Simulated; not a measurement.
# PtS2: what the settings do to the optical spectrum

Aim: to see which settings the spectrum of PtS2 depends on, and what each costs.

Main program and level: unnamed code; DFT, LDA, plane-wave PAW, default files, scalar-relativistic, independent-particle optical response without local fields.

This is a report of a sequence of runs, with most program output left out.

**1. Set-up**

The structure is trigonal, space group P-3m1 (No. 164). The conventional cell has a = 3.543 Å, b = 3.543 Å, c = 5.039 Å, α = 90.00°, β = 90.00°, γ = 120.00°. Nearest to Pt lie 6 S at 2.34 Å. S has 3 Pt at 2.34 Å nearest. Farther neighbours and most contacts between anions are not listed.

**2. Spectrum**

The spectrum is a sum over vertical transitions between filled and empty bands at the fixed density, so many empty bands are needed.

Input file input.yaml:

```yaml
crystal:
  lattice:
    - [3.5432, 0.0, 0.0]
    - [-1.7716, 3.0685012107, 0.0]
    - [0.0, 0.0, 5.0388]
  atoms:
    - { symbol: Pt, position: [0.0, 0.0, 0.0] }
    - { symbol: S, position: [0.6666666667, 0.3333333333, 0.773] }
    - { symbol: S, position: [0.3333333333, 0.6666666667, 0.227] }
kpoints:
  mp_grid: { grid: [8, 8, 5] }
scf:
  occupations: { method: fixed }
hamiltonian:
  xc: lda
  pseudopotentials: { kind: paw }
output:
  optics:
    e_range: [0, 14]
    de: 0.05
    sigma: 0.1
    nscf_kmesh: { grid: [12, 12, 6] }
    bands: { spectra_wanted_up_to: 14 }
```

Started as:

```
$ dft run input.yaml --threads 4 --pin off --max-ram 8192MiB --backend cpu --events-out ev --progress --plain --runs-dir out
```

The job ended after 56 s (4 threads of AMD EPYC (Zen 3), shared host; peak memory 1 GiB; 3.6 min of CPU time).

Numbers from this step:

```
electronic dielectric constant ε∞, mean over x, y and z (by symmetry where fewer were run)                                                          : 18.67
absorption onset, first axis (α over 10⁴ cm⁻¹, or the direct gap if that lies higher)                                                               : 1.021 eV
main peak of Im epsilon, first axis                                                                                                                 : 1.674 eV
photocurrent from vertical transitions in a film 500 nm thick on a perfect mirror (two passes), AM1.5G, no front reflection, all carriers collected : 46.69 mA/cm²
least direct gap on the mesh                                                                                                                        : 1.021 eV
bands summed                                                                                                                                        : 36
spectra valid up to                                                                                                                                 : 21.93 eV
program's estimate of the k-sum error in Im epsilon                                                                                                 : 0.28 %
electrons in the f-sum                                                                                                                              : 20.14
```

The Im ε has structure finer than the step of the table below, so its rows give means over 0.5 eV, whole bins alone (the curve runs from 0 to 14 eV). Peaks (eV: height): E ∥ x or y 1.65: 28.1, 2.20: 27.7, 7.75: 8.59; E ∥ z 1.55: 14.7, 3.35: 11.4, 6.10: 10.4, 8.45: 6.53, 11.60: 6.61.

Table of Im ε by photon energy; means over each step:

| photon energy (eV) | E ∥ x or y | E ∥ z |
| --- | --- | --- |
| 0.5 | 0.0111 | 0.0437 |
| 1.0 | 2.14 | 5.33 |
| 1.5 | 18.5 | 11.8 |
| 2.0 | 23.7 | 7.33 |
| 2.5 | 24.3 | 5.75 |
| 3.0 | 19.5 | 8.75 |
| 3.5 | 16.7 | 9.83 |
| 4.0 | 10.9 | 6.29 |
| 4.5 | 6.86 | 2.61 |
| 5.0 | 4.66 | 1.61 |
| 5.5 | 4.78 | 3.38 |
| 6.0 | 5.30 | 9.72 |
| 6.5 | 6.44 | 9.42 |
| 7.0 | 7.94 | 5.74 |
| 7.5 | 7.62 | 5.26 |
| 8.0 | 7.82 | 4.20 |
| 8.5 | 6.78 | 5.96 |
| 9.0 | 3.75 | 3.69 |
| 9.5 | 2.55 | 2.78 |
| 10.0 | 2.61 | 4.30 |
| 10.5 | 3.22 | 4.99 |
| 11.0 | 3.35 | 4.70 |
| 11.5 | 3.89 | 6.16 |
| 12.0 | 4.27 | 4.82 |
| 12.5 | 4.44 | 3.87 |
| 13.0 | 3.42 | 3.76 |
| 13.5 | 3.04 | 3.32 |

**3. Scissors of 0.4 eV**

The gap is opened by hand; the transitions move up and the static response falls.

input.yaml: that of step 2 with these lines changed.

```diff
@@ -21,2 +21,3 @@
     sigma: 0.1
+    scissors: 0.4
     nscf_kmesh: { grid: [12, 12, 6] }
```

Wall time 51 s (4 threads); peak memory 1 GiB; 3.3 min of CPU time.

This step gave:

```
electronic dielectric constant ε∞, mean over x, y and z (by symmetry where fewer were run)                                                          : 16.27
absorption onset, first axis (α over 10⁴ cm⁻¹, or the direct gap if that lies higher)                                                               : 1.421 eV
main peak of Im epsilon, first axis                                                                                                                 : 2.074 eV
photocurrent from vertical transitions in a film 500 nm thick on a perfect mirror (two passes), AM1.5G, no front reflection, all carriers collected : 31.90 mA/cm²
least direct gap on the mesh                                                                                                                        : 1.421 eV
bands summed                                                                                                                                        : 35
spectra valid up to                                                                                                                                 : 21.75 eV
electrons in the f-sum                                                                                                                              : 19.94
```

The Im ε, E ∥ x or y has structure finer than the step of the table below, so its rows give means over 0.5 eV, whole bins alone (the curve runs from 0 to 14 eV). Peaks (eV: height): base run 1.65: 28.1, 2.20: 27.7, 7.75: 8.59; scissors of 0.4 eV 2.05: 28.1, 2.60: 27.7, 8.15: 8.59.

The runs together, line E ∥ x or y. Table of Im ε, E ∥ x or y by photon energy; means over each step:

| photon energy (eV) | base run | scissors of 0.4 eV |
| --- | --- | --- |
| 0.5 | 0.0111 | 0 |
| 1.0 | 2.14 | 0.0986 |
| 1.5 | 18.5 | 3.37 |
| 2.0 | 23.7 | 21.8 |
| 2.5 | 24.3 | 24.5 |
| 3.0 | 19.5 | 23.1 |
| 3.5 | 16.7 | 19.2 |
| 4.0 | 10.9 | 15.4 |
| 4.5 | 6.86 | 10.0 |
| 5.0 | 4.66 | 6.29 |
| 5.5 | 4.78 | 4.42 |
| 6.0 | 5.30 | 5.06 |
| 6.5 | 6.44 | 5.26 |
| 7.0 | 7.94 | 6.95 |
| 7.5 | 7.62 | 7.75 |
| 8.0 | 7.82 | 7.90 |
| 8.5 | 6.78 | 7.63 |
| 9.0 | 3.75 | 6.27 |
| 9.5 | 2.55 | 3.31 |
| 10.0 | 2.61 | 2.46 |
| 10.5 | 3.22 | 2.78 |
| 11.0 | 3.35 | 3.22 |
| 11.5 | 3.89 | 3.38 |
| 12.0 | 4.27 | 4.08 |
| 12.5 | 4.44 | 4.34 |
| 13.0 | 3.42 | 4.26 |
| 13.5 | 3.04 | 3.29 |

ε∞ goes from 18.7 to 16.3, the least direct gap goes from 1.02 to 1.42 eV, the onset goes from 1.02 to 1.42 eV and the main peak goes from 1.67 to 2.07 eV, at about the same cost.

**4. Scissors of 0.8 eV**

input.yaml: that of step 3 with these lines changed.

```diff
@@ -21,3 +21,3 @@
     sigma: 0.1
-    scissors: 0.4
+    scissors: 0.8
     nscf_kmesh: { grid: [12, 12, 6] }
```

It took 52 s on 4 threads; peak memory 1 GiB.

Numbers from this step:

| Property | Result |
| --- | --- |
| electronic dielectric constant ε∞, mean over x, y and z (by symmetry where fewer were run) | 14.55 |
| absorption onset, first axis (α over 10⁴ cm⁻¹, or the direct gap if that lies higher) | 1.821 eV |
| main peak of Im epsilon, first axis | 2.474 eV |
| photocurrent from vertical transitions in a film 500 nm thick on a perfect mirror (two passes), AM1.5G, no front reflection, all carriers collected | 19.06 mA/cm² |
| least direct gap on the mesh | 1.821 eV |
| bands summed | 34 |
| spectra valid up to | 21.40 eV |
| electrons in the f-sum | 19.77 |

The Im ε, E ∥ x or y has structure finer than the step of the table below, so its rows give means over 0.5 eV, whole bins alone (the curve runs from 0 to 14 eV). Peaks (eV: height): base run 1.65: 28.1, 2.20: 27.7, 7.75: 8.59; scissors of 0.8 eV 2.45: 28.1, 3.00: 27.7, 8.55: 8.59.

The runs together, line E ∥ x or y. Table of Im ε, E ∥ x or y by photon energy; means over each step:

| photon energy (eV) | base run | scissors of 0.8 eV |
| --- | --- | --- |
| 0.5 | 0.0111 | 0 |
| 1.0 | 2.14 | 0 |
| 1.5 | 18.5 | 0.352 |
| 2.0 | 23.7 | 5.58 |
| 2.5 | 24.3 | 23.6 |
| 3.0 | 19.5 | 25.4 |
| 3.5 | 16.7 | 21.9 |
| 4.0 | 10.9 | 19.1 |
| 4.5 | 6.86 | 14.0 |
| 5.0 | 4.66 | 9.16 |
| 5.5 | 4.78 | 5.79 |
| 6.0 | 5.30 | 4.31 |
| 6.5 | 6.44 | 5.27 |
| 7.0 | 7.94 | 5.35 |
| 7.5 | 7.62 | 7.38 |
| 8.0 | 7.82 | 7.60 |
| 8.5 | 6.78 | 8.07 |
| 9.0 | 3.75 | 7.51 |
| 9.5 | 2.55 | 5.60 |
| 10.0 | 2.61 | 3.01 |
| 10.5 | 3.22 | 2.43 |
| 11.0 | 3.35 | 2.97 |
| 11.5 | 3.89 | 3.22 |
| 12.0 | 4.27 | 3.43 |
| 12.5 | 4.44 | 4.19 |
| 13.0 | 3.42 | 4.43 |
| 13.5 | 3.04 | 4.04 |

ε∞ goes from 18.7 to 14.6, the least direct gap goes from 1.02 to 1.82 eV, the onset goes from 1.02 to 1.82 eV and the main peak goes from 1.67 to 2.47 eV, at about the same cost.

**5. Scissors of 1.2 eV**

input.yaml: that of step 4 with these lines changed.

```diff
@@ -21,3 +21,3 @@
     sigma: 0.1
-    scissors: 0.8
+    scissors: 1.2
     nscf_kmesh: { grid: [12, 12, 6] }
```

It took 50 s on 4 threads; peak memory 1 GiB; 3.2 min of CPU time.

Read-outs, printed or worked out from the files:

```
electronic dielectric constant ε∞, mean over x, y and z (by symmetry where fewer were run)                                                          : 13.24
absorption onset, first axis (α over 10⁴ cm⁻¹, or the direct gap if that lies higher)                                                               : 2.221 eV
main peak of Im epsilon, first axis                                                                                                                 : 2.874 eV
photocurrent from vertical transitions in a film 500 nm thick on a perfect mirror (two passes), AM1.5G, no front reflection, all carriers collected : 10.25 mA/cm²
least direct gap on the mesh                                                                                                                        : 2.221 eV
spectra valid up to                                                                                                                                 : 21.80 eV
program's estimate of the k-sum error in Im epsilon                                                                                                 : 0.29 %
```

The runs together, line E ∥ x or y. Im ε, E ∥ x or y against photon energy; read off at these points:

| photon energy (eV) | base run | scissors of 1.2 eV |
| --- | --- | --- |
| 0.500 | 0 | 0 |
| 0.750 | 0.142 | 0 |
| 1.000 | 2.08 | 0 |
| 1.250 | 4.91 | 0 |
| 1.500 | 20.3 | 0 |
| 1.650 | 28.1 | 0 |
| 1.750 | 25.8 | 3.7e-5 |
| 2.000 | 21.6 | 0.398 |
| 2.200 | 27.7 | 2.08 |
| 2.250 | 27.5 | 2.44 |
| 2.500 | 24.0 | 6.35 |
| 2.750 | 21.6 | 23.5 |
| 2.850 | 20.4 | 28.1 |
| 3.000 | 18.9 | 22.9 |
| 3.250 | 19.0 | 22.9 |
| 3.400 | 19.3 | 27.7 |
| 3.500 | 17.1 | 27.1 |
| 3.750 | 13.3 | 23.2 |
| 4.000 | 10.9 | 21.1 |
| 4.250 | 8.59 | 19.0 |
| 4.500 | 6.78 | 19.2 |
| 4.750 | 5.52 | 15.6 |
| 5.000 | 4.45 | 12.9 |
| 5.250 | 4.22 | 10.6 |
| 5.500 | 4.75 | 8.24 |
| 5.750 | 5.59 | 6.45 |
| 6.000 | 5.23 | 5.42 |
| 6.250 | 5.21 | 4.27 |
| 6.500 | 6.31 | 4.22 |
| 6.750 | 7.98 | 4.94 |
| 7.000 | 8.26 | 5.67 |
| 7.250 | 7.14 | 5.16 |
| 7.500 | 7.49 | 5.44 |
| 7.750 | 8.59 | 6.52 |
| 8.000 | 7.77 | 8.03 |
| 8.250 | 7.35 | 8.27 |
| 8.500 | 6.91 | 7.07 |
| 8.750 | 5.38 | 7.62 |
| 9.000 | 3.49 | 8.50 |
| 9.250 | 2.88 | 7.61 |
| 9.500 | 2.49 | 7.49 |
| 9.750 | 2.37 | 6.56 |
| 10.000 | 2.51 | 4.96 |
| 10.250 | 3.10 | 3.31 |
| 10.500 | 3.39 | 2.79 |
| 10.750 | 3.11 | 2.48 |
| 11.000 | 3.46 | 2.37 |
| 11.250 | 3.31 | 2.61 |
| 11.500 | 3.95 | 3.20 |
| 11.750 | 4.33 | 3.23 |
| 12.000 | 4.14 | 3.22 |
| 12.250 | 4.56 | 3.44 |
| 12.350 | 4.70 | 3.33 |
| 12.500 | 4.51 | 3.37 |
| 12.750 | 3.91 | 4.10 |
| 13.000 | 3.31 | 4.33 |
| 13.250 | 3.17 | 4.18 |
| 13.500 | 3.03 | 4.67 |
| 13.750 | 2.93 | 4.43 |
| 14.000 | 2.47 | 3.78 |

ε∞ goes from 18.7 to 13.2, the least direct gap goes from 1.02 to 2.22 eV, the onset goes from 1.02 to 2.22 eV and the main peak goes from 1.67 to 2.87 eV, at about the same cost.

**6. Scissors of 1.6 eV**

A scissors shift moves all empty bands up rigidly, as a cheap stand-in for the quasiparticle correction.

input.yaml: that of step 5 with these lines changed.

```diff
@@ -21,3 +21,3 @@
     sigma: 0.1
-    scissors: 1.2
+    scissors: 1.6
     nscf_kmesh: { grid: [12, 12, 6] }
```

It took 52 s on 4 threads; peak memory 1 GiB.

Read-outs, printed or worked out from the files:

| Item | Value |
| --- | --- |
| electronic dielectric constant ε∞, mean over x, y and z (by symmetry where fewer were run) | 12.20 |
| absorption onset, first axis (α over 10⁴ cm⁻¹, or the direct gap if that lies higher) | 2.621 eV |
| main peak of Im epsilon, first axis | 3.274 eV |
| photocurrent from vertical transitions in a film 500 nm thick on a perfect mirror (two passes), AM1.5G, no front reflection, all carriers collected | 4.810 mA/cm² |
| least direct gap on the mesh | 2.621 eV |
| bands summed | 33 |
| spectra valid up to | 21.45 eV |
| electrons in the f-sum | 19.59 |

The Im ε, E ∥ x or y has structure finer than the step of the table below, so its rows give means over 0.5 eV, whole bins alone (the curve runs from 0 to 14 eV). Peaks (eV: height): base run 1.65: 28.1, 2.20: 27.7, 7.75: 8.59; scissors of 1.6 eV 3.25: 28.1, 3.80: 27.7, 9.35: 8.59.

The runs together, line E ∥ x or y. Im ε, E ∥ x or y against photon energy; means over each step:

| photon energy (eV) | base run | scissors of 1.6 eV |
| --- | --- | --- |
| 0.5 | 0.0111 | 0 |
| 1.0 | 2.14 | 0 |
| 1.5 | 18.5 | 0 |
| 2.0 | 23.7 | 3.3e-4 |
| 2.5 | 24.3 | 1.34 |
| 3.0 | 19.5 | 13.8 |
| 3.5 | 16.7 | 23.7 |
| 4.0 | 10.9 | 25.4 |
| 4.5 | 6.86 | 20.1 |
| 5.0 | 4.66 | 17.8 |
| 5.5 | 4.78 | 11.8 |
| 6.0 | 5.30 | 7.54 |
| 6.5 | 6.44 | 4.95 |
| 7.0 | 7.94 | 4.54 |
| 7.5 | 7.62 | 5.36 |
| 8.0 | 7.82 | 5.92 |
| 8.5 | 6.78 | 7.99 |
| 9.0 | 3.75 | 7.42 |
| 9.5 | 2.55 | 8.04 |
| 10.0 | 2.61 | 7.10 |
| 10.5 | 3.22 | 4.29 |
| 11.0 | 3.35 | 2.66 |
| 11.5 | 3.89 | 2.49 |
| 12.0 | 4.27 | 3.21 |
| 12.5 | 4.44 | 3.30 |
| 13.0 | 3.42 | 3.69 |
| 13.5 | 3.04 | 4.24 |

ε∞ goes from 18.7 to 12.2, the least direct gap goes from 1.02 to 2.62 eV, the onset goes from 1.02 to 2.62 eV and the main peak goes from 1.67 to 3.27 eV, at about the same cost.

**7. Scissors of 2 eV**

input.yaml: that of step 6 with these lines changed.

```diff
@@ -21,3 +21,3 @@
     sigma: 0.1
-    scissors: 1.6
+    scissors: 2.0
     nscf_kmesh: { grid: [12, 12, 6] }
```

Run time: 47 s. Hardware: 4 threads; peak memory 1 GiB; 3 min of CPU time.

Read-outs, printed or worked out from the files:

- electronic dielectric constant ε∞, mean over x, y and z (by symmetry where fewer were run): 11.34
- absorption onset, first axis (α over 10⁴ cm⁻¹, or the direct gap if that lies higher): 3.021 eV
- main peak of Im epsilon, first axis: 3.674 eV
- photocurrent from vertical transitions in a film 500 nm thick on a perfect mirror (two passes), AM1.5G, no front reflection, all carriers collected: 1.751 mA/cm²
- least direct gap on the mesh: 3.021 eV
- bands summed: 32
- spectra valid up to: 19.34 eV
- electrons in the f-sum: 19.40

The Im ε, E ∥ x or y has structure finer than the step of the table below, so its rows give means over 0.5 eV, whole bins alone (the curve runs from 0 to 14 eV). Peaks (eV: height): base run 1.65: 28.1, 2.20: 27.7, 7.75: 8.59; scissors of 2 eV 3.65: 28.1, 4.20: 27.7, 9.75: 8.59.

The runs together, line E ∥ x or y. Table of Im ε, E ∥ x or y by photon energy; means over each step:

| photon energy (eV) | base run | scissors of 2 eV |
| --- | --- | --- |
| 0.5 | 0.0111 | 0 |
| 1.0 | 2.14 | 0 |
| 1.5 | 18.5 | 0 |
| 2.0 | 23.7 | 0 |
| 2.5 | 24.3 | 0.0110 |
| 3.0 | 19.5 | 2.14 |
| 3.5 | 16.7 | 18.5 |
| 4.0 | 10.9 | 23.7 |
| 4.5 | 6.86 | 24.3 |
| 5.0 | 4.66 | 19.5 |
| 5.5 | 4.78 | 16.7 |
| 6.0 | 5.30 | 10.9 |
| 6.5 | 6.44 | 6.86 |
| 7.0 | 7.94 | 4.66 |
| 7.5 | 7.62 | 4.78 |
| 8.0 | 7.82 | 5.30 |
| 8.5 | 6.78 | 6.44 |
| 9.0 | 3.75 | 7.94 |
| 9.5 | 2.55 | 7.62 |
| 10.0 | 2.61 | 7.82 |
| 10.5 | 3.22 | 6.78 |
| 11.0 | 3.35 | 3.75 |
| 11.5 | 3.89 | 2.55 |
| 12.0 | 4.27 | 2.61 |
| 12.5 | 4.44 | 3.22 |
| 13.0 | 3.42 | 3.35 |
| 13.5 | 3.04 | 3.89 |

ε∞ goes from 18.7 to 11.3, the least direct gap goes from 1.02 to 3.02 eV, the onset goes from 1.02 to 3.02 eV and the main peak goes from 1.67 to 3.67 eV, at about the same cost.

**8. Runs side by side**

Times are for 4 threads of AMD EPYC (Zen 3), shared host. The series side by side:

| no. | run | absorption onset, first axis (α over 10⁴ cm⁻¹, or the direct gap if that lies higher) (eV) | main peak of Im epsilon, first axis (eV) | electronic dielectric constant ε∞, mean over x, y and z (by symmetry where fewer were run) | time | memory (GiB) |
| --- | --- | --- | --- | --- | --- | --- |
| 1 | spectrum | 1.021 | 1.674 | 18.67 | 56 s | 1.0 |
| 2 | scissors of 0.4 eV | 1.421 | 2.074 | 16.27 | 51 s | 1.0 |
| 3 | scissors of 0.8 eV | 1.821 | 2.474 | 14.55 | 52 s | 1.0 |
| 4 | scissors of 1.2 eV | 2.221 | 2.874 | 13.24 | 50 s | 1.0 |
| 5 | scissors of 1.6 eV | 2.621 | 3.274 | 12.20 | 52 s | 1.0 |
| 6 | scissors of 2 eV | 3.021 | 3.674 | 11.34 | 47 s | 1.0 |

**9. Results**

```yaml
electronic_dielectric_constant_eps_infinity_mean_over_x_y_and_z_by_symmetry_where_fewer_were_run_independent_particles: 18.7
absorption_onset_first_axis_alpha_over_1e4_cm_minus1_or_the_direct_gap_if_that_lies_higher: 1.02 eV
main_peak_of_im_epsilon_first_axis: 1.67 eV
photocurrent_from_vertical_transitions_in_a_film_500_nm_thick_on_a_perfect_mirror_two_passes_am1p5g_no_front_reflection_all_carriers_collected: 46.7 mA/cm²
```

**Reading.** ε∞ moves most in “scissors of 2 eV” (-39 %), “scissors of 1.6 eV” (-35 %) and “scissors of 1.2 eV” (-29 %). Lines 0.1 eV wide carry a tail of absorption under the direct gap, past the threshold already at 0.88 eV. Across the runs of step 8 the absorption onset, first axis (α over 10⁴ cm⁻¹, or the direct gap if that lies higher) runs from 1.02 eV (spectrum) to 3.02 eV (scissors of 2 eV). Excitons and phonon-assisted transitions are missing, and so are local fields; LDA gaps are as a rule too small, which pulls the onset down and ε∞ up. In the base run ε includes the program's bounded estimate of what the bands above those summed add. Spin-orbit coupling is left out although heavy atoms are present.

[Logs are printed without paths, hosts, clocks, repeated set-up lines and the standing remarks that a program may print on its own settings, such as how far it seeks lower states.]

[Hosts, paths, dates, database ids (printed as entryN), source tags and the programs' standing remarks are cut or masked in the printed files.]
